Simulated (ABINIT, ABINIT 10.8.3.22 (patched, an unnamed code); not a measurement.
# A GW run on LiHF2 (C2/m) in ABINIT, with inputs changed

What do changed inputs do to GW on LiHF2 (C2/m)?

Program: ABINIT 10.8.3.22 (patched build). Level of theory: PBEsol and many-body steps on it, plane waves. Results are calculated unless marked as measured.

### Step 1. The starting structure

Symmetry: C2/m, No. 12, monoclinic system. The conventional cell has a = 5.095 Å, b = 3.070 Å, c = 4.903 Å, α = 90.00°, β = 121.02°, γ = 90.00°. Li has 6 F at 2.00 to 2.04 Å nearest. Nearest to H lie 2 F at 1.14 Å. Nearest to F lie 1 H at 1.14 Å and 3 Li at 2.00 to 2.04 Å. Farther neighbours and most contacts between anions are not listed.

The cell and positions are those that the Materials Project relaxed with its own functionals (PBE, PBE+U or r2SCAN), kept fixed.

### Step 2. Screening, 4×4×2 mesh, 30 bands, screening to 114.3 eV

This step: ABINIT 10.8.3.22 (patched build); RPA screening on PBEsol, plane waves, norm-conserving pseudopotentials.

The RPA dielectric matrix is built and inverted for each q.

The input, run.abi:

```
acell 3*1.0 Angstrom
rprim 
  2.547496000000 -1.534899000000 0.000000000000
  2.547496000000 1.534899000000 0.000000000000
  -2.526944000000 -0.000000000000 4.201520000000
ntypat 3
znucl 3 1 9
natom 4
typat 1 2 3 3
xred 
  0.000000000000 0.000000000000 0.000000000000
  0.000000000000 0.000000000000 0.500000000000
  0.209803000000 0.209803000000 0.750702000000
  0.790197000000 0.790197000000 0.249298000000
pp_dirpath "pseudos"
pseudos "Li.upf, H.upf, F.upf"
ecut 36
ngkpt 4 4 2
nshiftk 1
shiftk 0 0 0
kptopt 1
chksymbreak 0
istwfk *1
occopt 1
irdwfk 1
optdriver 3
nband 30
ecuteps 4.2
inclvkb 2
awtr 1
symchi 1
indata_prefix "in"
outdata_prefix "out"
tmpdata_prefix "tmp"
```

Command:

```console
> abinit run.abi > log
```

What it wrote:

```text
.Version 10.8.3.22 of ABINIT. v10.8.2 released Aug 2026.

 Symmetries : space group C2/m (# 12); Bravais mC (1-face-center monocl.)
[... echo of the input left out ...]
== DATASET  1 ==================================================================
-   mpi_nproc: 1, omp_nthreads: -1 (-1 if OMP is not activated)

--- !DatasetInfo
iteration_state: {dtset: 1, }
dimensions: {natom: 4, nkpt: 14, mband: 30, nsppol: 1, nspinor: 1, nspden: 1, mpw: 2327, }
cutoff_energies: {ecut:  36.0, pawecutdg:  -1.0, }
electrons: {nelect:   1.80000000E+01, charge:   0.00000000E+00, occopt:   1.00000000E+00, tsmear:   1.00000000E-02, }

 SCREENING: Calculation of the susceptibility and dielectric matrices

 Based on a program developped by R.W. Godby, V. Olevano, G. Onida, and L. Reining.
 Incorporated in ABINIT by V. Olevano, G.-M. Rignanese, and M. Torrent.
.Using double precision arithmetic ; gwpc =  8

[... cell and pseudopotentials left out ...]
--------------------------------------------------------------------------------

 ==== K-mesh for the wavefunctions ====
 Number of points in the irreducible wedge :    14
[... list of points left out ...]
 Together with  4 symmetry operations and time-reversal symmetry
 yields    32 points in the full Brillouin Zone.

 ==== Q-mesh for the screening function ====
 Number of points in the irreducible wedge :    14
[... list of points left out ...]
 Together with  4 symmetry operations and time-reversal symmetry
 yields    32 points in the full Brillouin Zone.

 setmesh: FFT mesh size selected  =    20x   20x   30
          total number of points  =        12000

 vcoul_init : cutoff-mode = AUXILIARY_FUNCTION
 q-points for optical limit:   1
     1)      0.000010    0.000020    0.000030

- screening: taking advantage of time-reversal symmetry
- Maximum band index for partially occupied states nbvw = 9
- Remaining bands to be divided among processors   nbcw = 21
- Number of bands treated by each node ~21

 Number of electrons calculated from density =   18.0000; Expected =   18.0000
 average of density, n =  0.081179
 r_s =    1.4327
 omega_plasma =   27.4839 [eV]

 calculating chi0 at frequencies [eV] :
  1    0.000000E+00    0.000000E+00
  2    0.000000E+00    2.748392E+01

--------------------------------------------------------------------------------
  q-point number  1        q = ( 0.000000, 0.000000, 0.000000) [r.l.u.]
--------------------------------------------------------------------------------
[... chi0 elements left out ...]
 For q-point:  0.000010 0.000020 0.000030
  dielectric constant =   2.0530
  dielectric constant without local fields =   2.1438

  Average fulfillment of the sum rule on Im[epsilon] for q-point    1 :     30.15  [%]
[... wings left out ...]
  q-point number  2        q = ( 0.250000, 0.000000, 0.000000) [r.l.u.]
--------------------------------------------------------------------------------
[... chi0 elements left out ...]
  Average fulfillment of the sum rule on Im[epsilon] for q-point    2 :     43.68  [%]

 [... 12 further q-points ...]
```

Elapsed: 11 s, on 1 MPI rank of Arm Neoverse V2, shared host; peak memory 0.18 GiB.

This step gave:

| Quantity | Value |
| --- | --- |
| ε∞ with local fields, on this mesh, along the program's q direction | 2.053 |
| the same without local fields | 2.144 |
| plasma frequency | 27.48 eV |
| plane waves in the screening matrix | 89 |

Local fields lower ε∞ by 4 %. On a Γ-centred mesh this coarse the value itself is usually too large, while a short band sum pulls it down.

### Step 3. Base

The self-energy is evaluated for the states that the input lists, and the levels follow from it, in one-shot runs by the linearised quasiparticle equation.

This step: G0W0 on PBEsol, plane waves, norm-conserving pseudopotentials.

run.abi: that of step 2 with these lines changed.

```diff
@@ -25,8 +25,17 @@
 irdwfk 1
-optdriver 3
+optdriver 4
 nband 30
+gwcalctyp 0
+ecutsigx 36
+symsigma 1
+nkptgw 2
+kptgw 
+  0.0000000000 0.0000000000 0.5000000000
+  0.0000000000 0.0000000000 0.0000000000
+bdgw 
+  8 11
+  8 11
 ecuteps 4.2
-inclvkb 2
-awtr 1
-symchi 1
+irdscr 1
+ppmodel 1
 indata_prefix "in"
```

Command:

```console
> abinit run.abi > log
```

What it wrote:

```text
.Version 10.8.3.22 of ABINIT. v10.8.2 released Aug 2026.

 Symmetries : space group C2/m (# 12); Bravais mC (1-face-center monocl.)
[... echo of the input left out ...]
== DATASET  1 ==================================================================
-   mpi_nproc: 1, omp_nthreads: -1 (-1 if OMP is not activated)

--- !DatasetInfo
iteration_state: {dtset: 1, }
dimensions: {natom: 4, nkpt: 14, mband: 30, nsppol: 1, nspinor: 1, nspden: 1, mpw: 2327, }
cutoff_energies: {ecut:  36.0, pawecutdg:  -1.0, }
electrons: {nelect:   1.80000000E+01, charge:   0.00000000E+00, occopt:   1.00000000E+00, tsmear:   1.00000000E-02, }

 SIGMA: Calculation of the GW corrections

 Based on a program developped by R.W. Godby, V. Olevano, G. Onida, and L. Reining.
 Incorporated in ABINIT by V. Olevano, G.-M. Rignanese, and M. Torrent.
.Using double precision arithmetic ; gwpc =  8

[... cell and pseudopotentials left out ...]
--------------------------------------------------------------------------------

 ==== K-mesh for the wavefunctions ====
 Number of points in the irreducible wedge :    14
[... list of points left out ...]
 Together with  4 symmetry operations and time-reversal symmetry
 yields    32 points in the full Brillouin Zone.

 ==== Q-mesh for screening function ====
 Number of points in the irreducible wedge :    14
[... list of points left out ...]
 Together with  4 symmetry operations and time-reversal symmetry
 yields    32 points in the full Brillouin Zone.

 vcoul_init : cutoff-mode = AUXILIARY_FUNCTION
 q-points for optical limit:   1
     1)      0.000010    0.000020    0.000030
 setmesh: FFT mesh size selected  =    27x   27x   45
          total number of points  =        32805

 Number of electrons calculated from density =   18.0000; Expected =   18.0000
 average of density, n =  0.081179
 r_s =    1.4327
 omega_plasma =   27.4839 [eV]

 === KS Band Gaps ===
  >>>> For spin  1
   Minimum direct gap =   8.5313 [eV], located at k-point      :   0.0000  0.0000  0.0000
   Fundamental gap    =   8.4081 [eV], Top of valence bands at :   0.0000  0.0000  0.5000
                                       Bottom of conduction at :   0.0000  0.0000  0.0000
 SIGMA fundamental parameters:
 PLASMON POLE MODEL  1
 number of plane-waves for SigmaX                 2327
 number of plane-waves for SigmaC and W             89
 number of plane-waves for wavefunctions          2327
 number of bands                                    30
 number of independent spin polarizations            1
 number of spinorial components                      1
 number of k-points in IBZ                          14
 number of q-points in IBZ                          14
 number of symmetry operations                       4
 number of k-points in BZ                           32
 number of q-points in BZ                           32
 number of frequencies for dSigma/dE                 9
 frequency step for dSigma/dE [eV]                0.25
 number of omega for Sigma on real axis              0
 max omega for Sigma on real axis  [eV]           0.00
 zcut for avoiding poles [eV]                     0.10

 EPSILON^-1 parameters (SCR file):
 dimension of the eps^-1 matrix on file             89
 dimension of the eps^-1 matrix used                89
 number of plane-waves for wavefunctions          2327
 number of bands                                    30
 number of q-points in IBZ                          14
 number of frequencies                               2
 number of real frequencies                          1
 number of imag frequencies                          1

 matrix elements of self-energy operator (all in [eV])

 Perturbative Calculation

--- !SelfEnergy_ee
iteration_state: {dtset: 1, }
kpoint     : [   0.000,    0.000,    0.500, ]
spin       : 1
KS_gap     :    9.591
QP_gap     :   14.097
Delta_QP_KS:    4.506
data: !SigmaeeData |
     Band     E0 <VxcDFT>   SigX SigC(E0)      Z dSigC/dE  Sig(E)    E-E0       E
        8  -2.711 -22.449 -30.373   4.917   0.833  -0.201 -24.952  -2.503  -5.214
        9  -2.601 -22.716 -30.636   4.958   0.832  -0.202 -25.181  -2.465  -5.065
       10   6.990 -10.436  -5.691  -2.469   0.897  -0.114  -8.394   2.041   9.032
       11   9.683 -11.936  -6.668  -2.622   0.891  -0.122  -9.579   2.357  12.040

--- !SelfEnergy_ee
iteration_state: {dtset: 1, }
kpoint     : [   0.000,    0.000,    0.000, ]
spin       : 1
KS_gap     :    8.531
QP_gap     :   12.634
Delta_QP_KS:    4.103
data: !SigmaeeData |
     Band     E0 <VxcDFT>   SigX SigC(E0)      Z dSigC/dE  Sig(E)    E-E0       E
        8  -2.809 -22.503 -30.483   4.960   0.832  -0.202 -25.015  -2.511  -5.321
        9  -2.724 -23.300 -30.563   4.651   0.836  -0.196 -25.484  -2.184  -4.908
       10   5.807 -10.780  -6.129  -2.516   0.899  -0.113  -8.861   1.919   7.727
       11  10.146  -8.563  -3.435  -2.746   0.903  -0.107  -6.411   2.151  12.298

== END DATASET(S) ==============================================================
================================================================================

 -outvars: echo values of variables after computation  --------
           etotal      0.0000000000E+00
            nband          30
             nkpt          14
          spgroup          12
 [... the other variables as echoed above ...]

 Calculation completed.
```

Run time: 3.2 s. Hardware: 1 MPI rank; peak memory 0.18 GiB.

Numbers from this step:

| Property | Result |
| --- | --- |
| G0W0 gap on the points computed | 12.64 eV |
| starting gap on the mesh | 8.408 eV |
| k of the valence top | 0, 0, 0 |
| k of the conduction bottom | 0, 0, 0 |
| Z at the valence top | 0.836 |
| Z at the conduction bottom | 0.899 |
| least direct G0W0 gap on the computed points | 12.64 eV |

The gap on the mesh goes from 8.41 eV to 12.64 eV, a correction of +4.23 eV.

### Step 4. Scissors in G

run.abi: that of step 3 with these lines changed.

```diff
@@ -40,2 +40,3 @@
 ppmodel 1
+mbpt_sciss 0.5 eV
 indata_prefix "in"
```

Command:

```console
> abinit run.abi > log
```

What it wrote:

```text
.Version 10.8.3.22 of ABINIT. v10.8.2 released Aug 2026.

 Symmetries : space group C2/m (# 12); Bravais mC (1-face-center monocl.)
[... echo of the input left out ...]
== DATASET  1 ==================================================================
-   mpi_nproc: 1, omp_nthreads: -1 (-1 if OMP is not activated)

--- !DatasetInfo
iteration_state: {dtset: 1, }
dimensions: {natom: 4, nkpt: 14, mband: 30, nsppol: 1, nspinor: 1, nspden: 1, mpw: 2327, }
cutoff_energies: {ecut:  36.0, pawecutdg:  -1.0, }
electrons: {nelect:   1.80000000E+01, charge:   0.00000000E+00, occopt:   1.00000000E+00, tsmear:   1.00000000E-02, }

 SIGMA: Calculation of the GW corrections

 Based on a program developped by R.W. Godby, V. Olevano, G. Onida, and L. Reining.
 Incorporated in ABINIT by V. Olevano, G.-M. Rignanese, and M. Torrent.
.Using double precision arithmetic ; gwpc =  8

[... cell and pseudopotentials left out ...]
--------------------------------------------------------------------------------

 ==== K-mesh for the wavefunctions ====
 Number of points in the irreducible wedge :    14
[... list of points left out ...]
 Together with  4 symmetry operations and time-reversal symmetry
 yields    32 points in the full Brillouin Zone.

 ==== Q-mesh for screening function ====
 Number of points in the irreducible wedge :    14
[... list of points left out ...]
 Together with  4 symmetry operations and time-reversal symmetry
 yields    32 points in the full Brillouin Zone.

 vcoul_init : cutoff-mode = AUXILIARY_FUNCTION
 q-points for optical limit:   1
     1)      0.000010    0.000020    0.000030
 setmesh: FFT mesh size selected  =    27x   27x   45
          total number of points  =        32805

 Number of electrons calculated from density =   18.0000; Expected =   18.0000
[...]
max omega for Sigma on real axis  [eV]           0.00
 zcut for avoiding poles [eV]                     0.10
 scissor energy [eV]                              0.50

 EPSILON^-1 parameters (SCR file):
 dimension of the eps^-1 matrix on file             89
 dimension of the eps^-1 matrix used                89
 number of plane-waves for wavefunctions          2327
 number of bands                                    30
 number of q-points in IBZ                          14
 number of frequencies                               2
 number of real frequencies                          1
 number of imag frequencies                          1

 matrix elements of self-energy operator (all in [eV])

 Perturbative Calculation

--- !SelfEnergy_ee
iteration_state: {dtset: 1, }
kpoint     : [   0.000,    0.000,    0.500, ]
spin       : 1
KS_gap     :    9.591
QP_gap     :   14.138
Delta_QP_KS:    4.547
data: !SigmaeeData |
     Band     E0 <VxcDFT>   SigX SigC(E0)      Z dSigC/dE  Sig(E)    E-E0       E
        8  -2.711 -22.449 -30.373   4.924   0.833  -0.201 -24.948  -2.498  -5.209
        9  -2.601 -22.716 -30.636   4.965   0.832  -0.201 -25.176  -2.460  -5.060
       10   6.990 -10.436  -5.691  -2.476   0.898  -0.114  -8.348   2.087   9.078
[...]
--- !SelfEnergy_ee
iteration_state: {dtset: 1, }
kpoint     : [   0.000,    0.000,    0.000, ]
spin       : 1
KS_gap     :    8.531
QP_gap     :   12.674
Delta_QP_KS:    4.142
data: !SigmaeeData |
     Band     E0 <VxcDFT>   SigX SigC(E0)      Z dSigC/dE  Sig(E)    E-E0       E
[...]
10   5.807 -10.780  -6.129  -2.522   0.899  -0.112  -8.816   1.965   7.772
       11  10.146  -8.563  -3.435  -2.748   0.903  -0.107  -6.365   2.198  12.344

== END DATASET(S) ==============================================================
================================================================================

 -outvars: echo values of variables after computation  --------
           etotal      0.0000000000E+00
            nband          30
             nkpt          14
          spgroup          12
 [... the other variables as echoed above ...]

 Calculation completed.
```

Wall time 3.3 s (1 MPI rank); peak memory 0.18 GiB.

Numbers from this step:

* G0W0 gap on the points computed: 12.67 eV
* starting gap on the mesh: 8.408 eV
* k of the valence top: 0, 0, 0
* k of the conduction bottom: 0, 0, 0
* Z at the valence top: 0.836
* Z at the conduction bottom: 0.899
* least direct G0W0 gap on the computed points: 12.67 eV

### Step 5. Exchange cutoff of one hartree

run.abi: that of step 4 with these lines changed.

```diff
@@ -28,3 +28,3 @@
 gwcalctyp 0
-ecutsigx 36
+ecutsigx 1
 symsigma 1
@@ -40,3 +40,2 @@
 ppmodel 1
-mbpt_sciss 0.5 eV
 indata_prefix "in"
```

Command:

```console
> abinit run.abi > log
```

What it wrote:

```text
.Version 10.8.3.22 of ABINIT. v10.8.2 released Aug 2026.

 Symmetries : space group C2/m (# 12); Bravais mC (1-face-center monocl.)
================================================================================
 Values of the parameters that define the memory need of the present run
     intxc =       0    ionmov =       0      iscf =       7    lmnmax =       5
     lnmax =       5     mgfft =      54  mpssoang =       3    mqgrid =    3001
     natom =       4  nloc_mem =       1    nspden =       1   nspinor =       1
    nsppol =       1      nsym =       4    n1xccc =    2501    ntypat =       3
    occopt =       1   xclevel =       2
-    mband =          30        mffmem =           1         mkmem =          14
       mpw =        2327          nfft =       55296          nkpt =          14
================================================================================
  Rough estimation (10% accuracy) of disk space for files :
================================================================================

--------------------------------------------------------------------------------
------------- Echo of variables that govern the present computation ------------
--------------------------------------------------------------------------------
 -outvars: echo values of preprocessed input variables --------
            acell      1.8897261259E+00  1.8897261259E+00  1.8897261259E+00 Bohr

             bdgw           8      11       8      11
      chksymbreak           0
             ecut      3.60000000E+01 Hartree
          ecuteps      4.20000000E+00 Hartree
         ecutsigx      1.00000000E+00 Hartree
          ecutwfn      3.60000000E+01 Hartree
-          fftalg         112
           irdscr           1
           irdwfk           1

[...]
-  9.00000   7.00000  180301                  znucl, zion, pspdat
12 -116133 2 -1 832                           pspcod,pspxc,lmax,lloc,mmax
     nproj     2     2     1
  pspatm : epsatm=    4.89824381
         --- l  ekb(1:nproj) -->
             0    6.506434    1.065875
             1   -3.978753   -1.295852
             2   -2.394754
 pspatm: atomic psp has been read  and splines computed

   2.29699653E+02                                ecore*ucvol(ha*bohr**3)
--------------------------------------------------------------------------------

 ==== K-mesh for the wavefunctions ====
 Number of points in the irreducible wedge :    14
 Reduced coordinates and weights :

     1)     0.00000000E+00  0.00000000E+00  0.00000000E+00       0.03125
     2)     2.50000000E-01  0.00000000E+00  0.00000000E+00       0.12500
     3)     5.00000000E-01  0.00000000E+00  0.00000000E+00       0.06250
[...]
Together with  4 symmetry operations and time-reversal symmetry
 yields    32 points in the full Brillouin Zone.

 ==== Q-mesh for screening function ====
 Number of points in the irreducible wedge :    14
 Reduced coordinates and weights :

[...]
13)    -2.50000000E-01  2.50000000E-01  5.00000000E-01       0.06250
    14)     5.00000000E-01  5.00000000E-01  5.00000000E-01       0.03125

 Together with  4 symmetry operations and time-reversal symmetry
 yields    32 points in the full Brillouin Zone.

 vcoul_init : cutoff-mode = AUXILIARY_FUNCTION
 q-points for optical limit:   1
     1)      0.000010    0.000020    0.000030
 setmesh: FFT mesh size selected  =    15x   15x   25
          total number of points  =         5625

--- !BUG
message: |
    About to overwrite gbound array (FFT mesh too small)
       iloop, igb, mgb = 2 55 54
       istwfk, mgfft, npw = 1 25 2270
       minval(kg_k) = -8 -8 -13
       maxval(kg_k) = 7 7 12

  Action: contact ABINIT group (please attach the output of `abinit -b`)

--- from the log ---
About to overwrite gbound array (FFT mesh too small)
       iloop, igb, mgb = 2 55 54
       istwfk, mgfft, npw = 1 25 2270
       minval(kg_k) = -8 -8 -13
       maxval(kg_k) = 7 7 12
```

Wall time 1.2 s (1 MPI rank); peak memory 0.06 GiB.

The run stopped with an error after 1.2 s.

The program's words: About to overwrite gbound array (FFT mesh too small) iloop, igb, mgb = 2 55 54 istwfk, mgfft, npw = 1 25 2270

The fault put into this input: exchange cutoff of one hartree.

### Step 6. Side by side

Times are wall times on 1 MPI rank of Arm Neoverse V2, shared host, good to a factor of about two. A run's time includes the screening step that it read.

| run | mesh | bands | screening cutoff (eV) | DFT gap (eV) | gap on the mesh (eV) | direct (eV) | ε∞ used | time |
| --- | --- | --- | --- | --- | --- | --- | --- | --- |
| base | 4×4×2 | 30 | 114.3 | 8.408 | 12.635 | 12.635 | 2.05 | 14 s |
| scissors in G | 4×4×2 | 30 | 114.3 | 8.408 | 12.673 | 12.673 | 2.05 | 14 s |

### Step 7. Results

```yaml
base: 12.635 eV
scissors_in_g: 12.673 eV
known_limits: not at the basis limit; coarse k mesh
```

In words: Scissors in G: +0.038 eV against base (keys changed: mbpt_sciss). Bands and cutoff are finite, so the gap is not at the basis limit. The miss can reach some tenths of an eV and take either sign; the mesh is an error of its own. In the G0W0 runs levels were corrected at 2 k points alone, so a gap called «on the mesh» is the least over those, and an edge elsewhere would be missed. The 4×4×2 mesh is coarse for this cell, which bears on the long-range parts of exchange and screening.

[Paths, hosts, dates, memory and timing lines, banners, echoed tables and standing remarks are left out of the program output.]

[Logs are printed without paths, hosts, clocks, repeated set-up lines and the standing remarks that a program may print on its own settings, such as how far it seeks lower states.]

[Runs of the session that timed out or met a known fault of the program may be left out.]

[Hosts, paths, dates, database ids (printed as entryN), source tags and the programs' standing remarks are cut or masked in the printed files.]

[G0W0 gaps are taken among the corrected bands and points alone; a level outside them can change the order at an edge.]

[Where the unnamed code stands beside ABINIT at settings called matched, ABINIT's density can come from a denser mesh and the files from another edition; pairs whose starting gaps differed by over 0.03 eV were left out, so agreement reads better than it is.]
